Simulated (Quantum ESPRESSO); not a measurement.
# SrO (Fm-3m): converging a phonon run, part 7 of 7

Which settings are enough for the phonons of SrO (Fm-3m)?

Quantum ESPRESSO 7.5; DFT LDA, scalar-relativistic, plane waves, GBRV ultrasoft pseudopotentials.

So far. Step 39 (The series together: ecutrho/ecutwfc): The modes lie up to 0.3 cm⁻¹ from the reference run of the series, and 0.08 cm⁻¹ in the run next to it. Step 50 (The series together: conv_thr): The modes lie up to 263.0 cm⁻¹ from the reference run of the series, and 0.40 cm⁻¹ in the run next to it. The relaxed cell has a = 5.066 Å (conventional setting).

The database entry behind the starting cell differs from later determinations by our own check (about 0.5 % short), so it need not match the best structure at ambient conditions.

### 55. Response at one wavevector, tr2_ph 1e-16

It starts from a fresh copy of the ground state of step 48.

ph.in reads:

```
phonons
&inputph
   prefix = 'x'
   outdir = './tmp'
   fildyn = 's.dyn'
   tr2_ph = 1.0d-16
/
-1.000000000428 0.000000000000 0.000000000000
```

On the command line:

```
OMP_NUM_THREADS=1 mpirun -n 4 ph.x -nk 4 -in ph.in > ph.out
```

The log of the run:

```text
[banners, grids, parts of the stress and lines that vanish by symmetry left out]
[banner, memory and clock lines left out]
Program PHONON v.7.5

[...]
Exchange-correlation= PZ
                           (   1   1   0   0   0   0   0)
[...]
kinetic-energy cutoff     =      45.0000  Ry
     charge density cutoff     =     270.0000  Ry
     Exchange-correlation= PZ
                           (   1   1   0   0   0   0   0)
[...]
48 Sym. Ops., with inversion, found
[...]
number of k points=   118
[...]
End of band structure calculation
[...]
highest occupied, lowest unoccupied level (ev):     8.1424   11.2713
[...]
kinetic-energy cut-off    =      45.0000  Ry
     charge density cut-off    =     270.0000  Ry
     convergence threshold     =      1.0E-16
[...]
Exchange-correlation= PZ
                           (   1   1   0   0   0   0   0)
[...]
End of self-consistent calculation
     Convergence has been achieved
     Representation #   2 mode #   2
[...]
End of self-consistent calculation
     Convergence has been achieved
     Representation #   3 modes #   3   4
[...]
End of self-consistent calculation
     Convergence has been achieved
     Representation #   4 modes #   5   6
[...]
End of self-consistent calculation
     Convergence has been achieved
[...]
q = (   -1.000000000   0.000000000   0.000000000 )
[...]
freq (    1) =       3.777904 [THz] =     126.017307 [cm-1]
     freq (    2) =       3.777904 [THz] =     126.017307 [cm-1]
     freq (    3) =       5.941079 [THz] =     198.173071 [cm-1]
     freq (    4) =       7.324083 [THz] =     244.305124 [cm-1]
     freq (    5) =       7.324083 [THz] =     244.305124 [cm-1]
     freq (    6) =       9.351570 [THz] =     311.934789 [cm-1]
[...]
Mode symmetry, D_4h(4/mmm) point group:
     freq (   1-   2) =        126.0  [cm-1]   --> E_u  X_5' M_5'
     freq (   3-   3) =        198.2  [cm-1]   --> A_2u X_4' M_4'
     freq (   4-   5) =        244.3  [cm-1]   --> E_u  X_5' M_5'
     freq (   6-   6) =        311.9  [cm-1]   --> A_2u X_4' M_4'
```

The job ended after 39 s (4 MPI ranks of Arm Neoverse V2, shared host; 2.6 min of CPU time).

The highest mode lies at 311.9 cm⁻¹, +0.1 from the run before, and the lowest at 126.0 cm⁻¹; 30 response iterations.

### 56. Response at one wavevector, tr2_ph 1e-18

It starts from a fresh copy of the ground state of step 48.

Edit ph.in of step 55 so:

```diff
@@ -5,3 +5,3 @@
    fildyn = 's.dyn'
-   tr2_ph = 1.0d-16
+   tr2_ph = 1.0d-18
 /
```

The log of the run:

```text
[banners, grids, parts of the stress and lines that vanish by symmetry left out]
[banner, memory and clock lines left out]
Program PHONON v.7.5

[...]
Exchange-correlation= PZ
                           (   1   1   0   0   0   0   0)
[...]
kinetic-energy cutoff     =      45.0000  Ry
     charge density cutoff     =     270.0000  Ry
     Exchange-correlation= PZ
                           (   1   1   0   0   0   0   0)
[...]
48 Sym. Ops., with inversion, found
[...]
number of k points=   118
[...]
End of band structure calculation
[...]
highest occupied, lowest unoccupied level (ev):     8.1424   11.2713
[...]
kinetic-energy cut-off    =      45.0000  Ry
     charge density cut-off    =     270.0000  Ry
     convergence threshold     =      1.0E-18
[...]
Exchange-correlation= PZ
                           (   1   1   0   0   0   0   0)
[...]
End of self-consistent calculation
     Convergence has been achieved
     Representation #   2 mode #   2
[...]
End of self-consistent calculation
     Convergence has been achieved
     Representation #   3 modes #   3   4
[...]
End of self-consistent calculation
     Convergence has been achieved
     Representation #   4 modes #   5   6
[...]
End of self-consistent calculation
     Convergence has been achieved
[...]
q = (   -1.000000000   0.000000000   0.000000000 )
[...]
freq (    1) =       3.777489 [THz] =     126.003465 [cm-1]
     freq (    2) =       3.777489 [THz] =     126.003465 [cm-1]
     freq (    3) =       5.941103 [THz] =     198.173861 [cm-1]
     freq (    4) =       7.323754 [THz] =     244.294136 [cm-1]
     freq (    5) =       7.323754 [THz] =     244.294136 [cm-1]
     freq (    6) =       9.351569 [THz] =     311.934774 [cm-1]
[...]
Mode symmetry, D_4h(4/mmm) point group:
     freq (   1-   2) =        126.0  [cm-1]   --> E_u  X_5' M_5'
     freq (   3-   3) =        198.2  [cm-1]   --> A_2u X_4' M_4'
     freq (   4-   5) =        244.3  [cm-1]   --> E_u  X_5' M_5'
     freq (   6-   6) =        311.9  [cm-1]   --> A_2u X_4' M_4'
```

Elapsed: 42 s, on 4 MPI ranks.

The highest mode lies at 311.9 cm⁻¹, +0.0 from the run before, and the lowest at 126.0 cm⁻¹; 33 response iterations.

### 57. Response at one wavevector, tr2_ph 1e-20

It starts from a fresh copy of the ground state of step 48.

Edit ph.in of step 56 so:

```diff
@@ -5,3 +5,3 @@
    fildyn = 's.dyn'
-   tr2_ph = 1.0d-18
+   tr2_ph = 1.0d-20
 /
```

The log of the run:

```text
[banners, grids, parts of the stress and lines that vanish by symmetry left out]
[banner, memory and clock lines left out]
Program PHONON v.7.5

[...]
Exchange-correlation= PZ
                           (   1   1   0   0   0   0   0)
[...]
kinetic-energy cutoff     =      45.0000  Ry
     charge density cutoff     =     270.0000  Ry
     Exchange-correlation= PZ
                           (   1   1   0   0   0   0   0)
[...]
48 Sym. Ops., with inversion, found
[...]
number of k points=   118
[...]
End of band structure calculation
[...]
highest occupied, lowest unoccupied level (ev):     8.1424   11.2713
[...]
kinetic-energy cut-off    =      45.0000  Ry
     charge density cut-off    =     270.0000  Ry
     convergence threshold     =      1.0E-20
[...]
Exchange-correlation= PZ
                           (   1   1   0   0   0   0   0)
[...]
End of self-consistent calculation
     Convergence has been achieved
     Representation #   2 mode #   2
[...]
End of self-consistent calculation
     Convergence has been achieved
     Representation #   3 modes #   3   4
[...]
End of self-consistent calculation
     Convergence has been achieved
     Representation #   4 modes #   5   6
[...]
End of self-consistent calculation
     Convergence has been achieved
[...]
q = (   -1.000000000   0.000000000   0.000000000 )
[...]
freq (    1) =       3.777510 [THz] =     126.004158 [cm-1]
     freq (    2) =       3.777510 [THz] =     126.004158 [cm-1]
     freq (    3) =       5.941091 [THz] =     198.173478 [cm-1]
     freq (    4) =       7.323750 [THz] =     244.293988 [cm-1]
     freq (    5) =       7.323750 [THz] =     244.293988 [cm-1]
     freq (    6) =       9.351588 [THz] =     311.935396 [cm-1]
[...]
Mode symmetry, D_4h(4/mmm) point group:
     freq (   1-   2) =        126.0  [cm-1]   --> E_u  X_5' M_5'
     freq (   3-   3) =        198.2  [cm-1]   --> A_2u X_4' M_4'
     freq (   4-   5) =        244.3  [cm-1]   --> E_u  X_5' M_5'
     freq (   6-   6) =        311.9  [cm-1]   --> A_2u X_4' M_4'
```

Wall time 47 s (4 MPI ranks).

The highest mode lies at 311.9 cm⁻¹, +0.0 from the run before, and the lowest at 126.0 cm⁻¹; 38 response iterations.

### 58. The series together: tr2_ph

No sum rule. Series, by row:

| tr2_ph | mode 1 (cm⁻¹) | mode 2 (cm⁻¹) | mode 3 (cm⁻¹) | mode 4 (cm⁻¹) | mode 5 (cm⁻¹) | mode 6 (cm⁻¹) | pressure (GPa) | CPU time (s) |
| --- | --- | --- | --- | --- | --- | --- | --- | --- |
| 1.00e-8 | -368.6 | -368.6 | -282 | 110.6 | 110.6 | 347 | 0.02 | 88.4 |
| 1.00e-10 | 104.7 | 104.7 | 201.1 | 253 | 253 | 310.3 | 0.02 | 110.5 |
| 1.00e-12 | 126.7 | 126.7 | 198.3 | 243.6 | 243.6 | 310.6 | 0.02 | 125.9 |
| 1.00e-14 | 126 | 126 | 198.2 | 244.3 | 244.3 | 311.8 | 0.02 | 145 |
| 1.00e-16 | 126 | 126 | 198.2 | 244.3 | 244.3 | 311.9 | 0.02 | 172 |
| 1.00e-18 | 126 | 126 | 198.2 | 244.3 | 244.3 | 311.9 | 0.02 | 184.3 |
| 1.00e-20 | 126 | 126 | 198.2 | 244.3 | 244.3 | 311.9 | 0.02 | 205 |

Shifts of the modes along the series. The frequency less that of the tightest run by log10 tr2_ph:

| log10 tr2_ph | mode 1 (cm⁻¹) | mode 3 (cm⁻¹) | mode 4 (cm⁻¹) | mode 6 (cm⁻¹) |
| --- | --- | --- | --- | --- |
| -20.00 | 0 | 0 | 0 | 0 |
| -18.00 | 0 | 0 | 0 | -0.01 |
| -16.00 | 0.02 | 0 | 0.02 | -0.01 |
| -14.00 | -0.01 | -0.02 | -0.02 | -0.1 |
| -12.00 | 0.74 | 0.13 | -0.72 | -1.39 |
| -10.00 | -21.3 | 2.91 | 8.74 | -1.61 |
| -8.00 | -495 | -480 | -134 | 35.0 |

The modes lie up to 494.6 cm⁻¹ from the reference run of the series, and 0.01 cm⁻¹ in the run next to it.

### 59. Self-consistent run for the response, cheapest settings within 5 cm⁻¹

scf.in reads:

```
&control
   calculation = 'scf'
   prefix = 'x'
   outdir = './tmp'
   pseudo_dir = './pseudo'
   tprnfor = .true.
   tstress = .true.
/
&system
   ibrav = 2
   celldm(1) = 9.57258288
   nat = 2
   ntyp = 2
   ecutwfc = 29.0
   occupations = 'fixed'
   nbnd = 10
/
&electrons
   conv_thr = 1.0d-08
   mixing_beta = 0.7
   electron_maxstep = 100
/
ATOMIC_SPECIES
 Sr     87.6200  Sr.upf
 O      15.9990  O.upf
ATOMIC_POSITIONS crystal
 Sr     0.500000000   0.500000000   0.500000000
 O      0.000000000   0.000000000   0.000000000
K_POINTS automatic
 4 4 4 0 0 0
```

On the command line:

```
OMP_NUM_THREADS=1 mpirun -n 4 pw.x -nk 4 -in scf.in > scf.out
```

The log of the run:

```text
[banners, grids, parts of the stress and lines that vanish by symmetry left out]
[banner, memory and clock lines left out]
Program PWSCF v.7.5

[...]
kinetic-energy cutoff     =      29.0000  Ry
     charge density cutoff     =     116.0000  Ry
     scf convergence threshold =      1.0E-08
[...]
Exchange-correlation= SLA  PZ   NOGX NOGC
                           (   1   1   0   0   0   0   0)
[...]
48 Sym. Ops., with inversion, found
[...]
number of k points=     8
[...]
End of self-consistent calculation
[...]
highest occupied, lowest unoccupied level (ev):     8.1575   11.2732
!    total energy              =    -102.76134935 Ry
[...]
convergence has been achieved in  19 iterations
[...]
atom    1 type  1   force =     0.00000000    0.00000000    0.00000000
     atom    2 type  2   force =     0.00000000    0.00000000    0.00000000
     Total force =     0.000000     Total SCF correction =     0.000000
[...]
total   stress  (Ry/bohr**3)                   (kbar)     P=      -62.29
[...]
XML data file, charge density, pseudopotentials, collected wavefunctions
```

It took 1.3 s on 4 MPI ranks; 5 s of CPU time.

### 60. Response at one wavevector, cheapest settings within 5 cm⁻¹

Errors of single settings can add up, so the cheapest choices are run together.

It starts from a fresh copy of the ground state of step 59.

Edit ph.in of step 57 so:

```diff
@@ -5,3 +5,3 @@
    fildyn = 's.dyn'
-   tr2_ph = 1.0d-20
+   tr2_ph = 1.0d-12
 /
```

On the command line:

```
OMP_NUM_THREADS=1 mpirun -n 4 ph.x -nk 4 -in ph.in > ph.out
```

The log of the run:

```text
[banners, grids, parts of the stress and lines that vanish by symmetry left out]
[banner, memory and clock lines left out]
Program PHONON v.7.5

[...]
Exchange-correlation= PZ
                           (   1   1   0   0   0   0   0)
[...]
kinetic-energy cutoff     =      29.0000  Ry
     charge density cutoff     =     116.0000  Ry
     Exchange-correlation= PZ
                           (   1   1   0   0   0   0   0)
[...]
48 Sym. Ops., with inversion, found
[...]
number of k points=    26
[...]
End of band structure calculation
[...]
highest occupied, lowest unoccupied level (ev):     8.1573   11.2732
[...]
kinetic-energy cut-off    =      29.0000  Ry
     charge density cut-off    =     116.0000  Ry
     convergence threshold     =      1.0E-12
[...]
Exchange-correlation= PZ
                           (   1   1   0   0   0   0   0)
[...]
End of self-consistent calculation
     Convergence has been achieved
     Representation #   2 mode #   2
[...]
End of self-consistent calculation
     Convergence has been achieved
     Representation #   3 modes #   3   4
[...]
End of self-consistent calculation
     Convergence has been achieved
     Representation #   4 modes #   5   6
[...]
End of self-consistent calculation
     Convergence has been achieved
[...]
q = (   -1.000000000   0.000000000   0.000000000 )
[...]
freq (    1) =       3.742660 [THz] =     124.841697 [cm-1]
     freq (    2) =       3.742660 [THz] =     124.841697 [cm-1]
     freq (    3) =       5.909379 [THz] =     197.115671 [cm-1]
     freq (    4) =       7.045205 [THz] =     235.002760 [cm-1]
     freq (    5) =       7.045205 [THz] =     235.002760 [cm-1]
     freq (    6) =       9.175408 [THz] =     306.058674 [cm-1]
[...]
Mode symmetry, D_4h(4/mmm) point group:
     freq (   1-   2) =        124.8  [cm-1]   --> E_u  X_5' M_5'
     freq (   3-   3) =        197.1  [cm-1]   --> A_2u X_4' M_4'
     freq (   4-   5) =        235.0  [cm-1]   --> E_u  X_5' M_5'
     freq (   6-   6) =        306.1  [cm-1]   --> A_2u X_4' M_4'
```

It took 4.9 s on 4 MPI ranks; 19 s of CPU time.

The highest mode lies at 306.1 cm⁻¹, and the lowest at 124.8 cm⁻¹.

### 61. Self-consistent run for the response, cheapest settings within 1 cm⁻¹

Edit scf.in of step 59 so:

```diff
@@ -13,3 +13,3 @@
    ntyp = 2
-   ecutwfc = 29.0
+   ecutwfc = 36.0
    occupations = 'fixed'
@@ -18,3 +18,3 @@
 &electrons
-   conv_thr = 1.0d-08
+   conv_thr = 1.0d-10
    mixing_beta = 0.7
@@ -29,2 +29,2 @@
 K_POINTS automatic
- 4 4 4 0 0 0
+ 6 6 6 0 0 0
```

On the command line:

```
OMP_NUM_THREADS=1 mpirun -n 4 pw.x -nk 4 -in scf.in > scf.out
```

The log of the run:

```text
[banners, grids, parts of the stress and lines that vanish by symmetry left out]
[banner, memory and clock lines left out]
Program PWSCF v.7.5

[...]
kinetic-energy cutoff     =      36.0000  Ry
     charge density cutoff     =     144.0000  Ry
     scf convergence threshold =      1.0E-10
[...]
Exchange-correlation= SLA  PZ   NOGX NOGC
                           (   1   1   0   0   0   0   0)
[...]
48 Sym. Ops., with inversion, found
[...]
number of k points=    16
[...]
End of self-consistent calculation
[...]
highest occupied, lowest unoccupied level (ev):     8.1429   11.2717
!    total energy              =    -102.77441807 Ry
[...]
convergence has been achieved in  14 iterations
[...]
atom    1 type  1   force =     0.00000000    0.00000000    0.00000000
     atom    2 type  2   force =     0.00000000    0.00000000   -0.00000000
     Total force =     0.000000     Total SCF correction =     0.000000
[...]
total   stress  (Ry/bohr**3)                   (kbar)     P=       -4.48
[...]
XML data file, charge density, pseudopotentials, collected wavefunctions
```

The job ended after 1.6 s (4 MPI ranks; 6 s of CPU time).

### 62. Response at one wavevector, cheapest settings within 1 cm⁻¹

It starts from a fresh copy of the ground state of step 61.

Edit ph.in of step 60 so:

```diff
@@ -5,3 +5,3 @@
    fildyn = 's.dyn'
-   tr2_ph = 1.0d-12
+   tr2_ph = 1.0d-14
 /
```

On the command line:

```
OMP_NUM_THREADS=1 mpirun -n 4 ph.x -nk 4 -in ph.in > ph.out
```

The log of the run:

```text
[banners, grids, parts of the stress and lines that vanish by symmetry left out]
[banner, memory and clock lines left out]
Program PHONON v.7.5

[...]
Exchange-correlation= PZ
                           (   1   1   0   0   0   0   0)
[...]
kinetic-energy cutoff     =      36.0000  Ry
     charge density cutoff     =     144.0000  Ry
     Exchange-correlation= PZ
                           (   1   1   0   0   0   0   0)
[...]
48 Sym. Ops., with inversion, found
[...]
number of k points=    60
[...]
End of band structure calculation
[...]
highest occupied, lowest unoccupied level (ev):     8.1428   11.2717
[...]
kinetic-energy cut-off    =      36.0000  Ry
     charge density cut-off    =     144.0000  Ry
     convergence threshold     =      1.0E-14
[...]
Exchange-correlation= PZ
                           (   1   1   0   0   0   0   0)
[...]
End of self-consistent calculation
     Convergence has been achieved
     Representation #   2 mode #   2
[...]
End of self-consistent calculation
     Convergence has been achieved
     Representation #   3 modes #   3   4
[...]
End of self-consistent calculation
     Convergence has been achieved
     Representation #   4 modes #   5   6
[...]
End of self-consistent calculation
     Convergence has been achieved
[...]
q = (   -1.000000000   0.000000000   0.000000000 )
[...]
freq (    1) =       3.777064 [THz] =     125.989297 [cm-1]
     freq (    2) =       3.777064 [THz] =     125.989297 [cm-1]
     freq (    3) =       5.944016 [THz] =     198.271034 [cm-1]
     freq (    4) =       7.302513 [THz] =     243.585626 [cm-1]
     freq (    5) =       7.302513 [THz] =     243.585626 [cm-1]
     freq (    6) =       9.335658 [THz] =     311.404016 [cm-1]
[...]
Mode symmetry, D_4h(4/mmm) point group:
     freq (   1-   2) =        126.0  [cm-1]   --> E_u  X_5' M_5'
     freq (   3-   3) =        198.3  [cm-1]   --> A_2u X_4' M_4'
     freq (   4-   5) =        243.6  [cm-1]   --> E_u  X_5' M_5'
     freq (   6-   6) =        311.4  [cm-1]   --> A_2u X_4' M_4'
```

The job ended after 9.9 s (4 MPI ranks; 39 s of CPU time).

The highest mode lies at 311.4 cm⁻¹, +5.3 from the run before, and the lowest at 126.0 cm⁻¹.

### 63. The series together: the cheapest settings

Each setting is the cheapest from which on its series stays within the tolerance of its dearest member. Cheapest settings:

| tolerance of each series (cm⁻¹) | ecutwfc (Ry) | ecutrho/ecutwfc | k mesh | tr2_ph | conv_thr (Ry) | largest miss against the base (cm⁻¹) | CPU time (s) | CPU time of the base (s) |
| --- | --- | --- | --- | --- | --- | --- | --- | --- |
| 5 | 29 | 4 | 4x4x4 | 1.00e-12 | 1.00e-8 | 9.29 | 24.3 | 184.3 |
| 1 | 36 | 4 | 6x6x6 | 1.00e-14 | 1.00e-10 | 0.7 | 45.3 | 184.3 |

### 64. Summary of results

```yaml
space_group_after_relaxation: Fm-3m
volume_per_atom: 16.2 Å³
gap_on_the_k_mesh: 3.13 eV
shift_between_the_two_tightest_values_of_ecutwfc: 0.28 cm⁻¹
shift_between_the_two_tightest_values_of_k_divisions: 0.010 cm⁻¹
shift_between_the_two_tightest_values_of_ecutrho_ecutwfc: 0.080 cm⁻¹
shift_between_the_two_tightest_values_of_conv_thr: 0.40 cm⁻¹
shift_between_the_two_tightest_values_of_tr2_ph: 0.0100 cm⁻¹
cheapest_settings_within_5_cm_minus1_each: 29 Ry, 4×4×4 k-points, tr2_ph 1e-12
```

The cheapest settings that hold 1 cm⁻¹ one at a time miss the base run by 0.7 cm⁻¹ when run together (acoustic modes at Γ apart), at 25 % of its CPU time. The cheapest settings that hold 5 cm⁻¹ one at a time miss the base run by 9.3 cm⁻¹ when run together (acoustic modes at Γ apart), at 13 % of its CPU time. The step to the tightest tr2_ph moves no mode (acoustic ones at Γ apart) by more than 0.05 cm⁻¹, and from tr2_ph 1e-14 on these modes hold within 1 cm⁻¹ of the tightest run. Over the series in tr2_ph the highest listed mode runs from 310.3 to 347.0 cm⁻¹. The step to the tightest conv_thr moves no mode (acoustic ones at Γ apart) by more than 0.40 cm⁻¹, and from conv_thr 1e-10 on these modes hold within 1 cm⁻¹ of the tightest run. Over the series in conv_thr the highest listed mode runs from 209.7 to 317.6 cm⁻¹. The step to the tightest ecutrho/ecutwfc moves no mode (acoustic ones at Γ apart) by more than 0.10 cm⁻¹, and from ecutrho/ecutwfc 4 on these modes hold within 1 cm⁻¹ of the tightest run. Over the series in ecutrho/ecutwfc the highest listed mode runs from 311.6 to 311.9 cm⁻¹. The step to the tightest k divisions moves no mode (acoustic ones at Γ apart) by more than 0.05 cm⁻¹, and from k divisions 6 on these modes hold within 1 cm⁻¹ of the tightest run. Over the series in k divisions the highest listed mode runs from 207.5 to 311.9 cm⁻¹ and the CPU time spans a factor of 14. The step to the tightest ecutwfc moves no mode (acoustic ones at Γ apart) by more than 0.30 cm⁻¹, and from ecutwfc 36 Ry on these modes hold within 1 cm⁻¹ of the tightest run. Over the series in ecutwfc the highest listed mode runs from 291.0 to 336.7 cm⁻¹ and the CPU time spans a factor of 6.5. Loose values of k divisions turn the lowest mode imaginary, an artefact that vanishes at the tightest setting. Loose values of conv_thr turn the lowest mode imaginary, an artefact that vanishes at the tightest setting. Loose values of tr2_ph turn the lowest mode imaginary, an artefact that vanishes at the tightest setting. These are harmonic frequencies at zero temperature: anharmonic shifts and linewidths and thermal expansion are left out.

[Host names and launcher messages were left out of these logs when they were recorded.]

[Logs are printed without paths, hosts, clocks, repeated set-up lines and the standing remarks that a program may print on its own settings, such as how far it seeks lower states.]

[Hosts, paths, dates, database ids (printed as entryN), source tags and the programs' standing remarks are cut or masked in the printed files.]
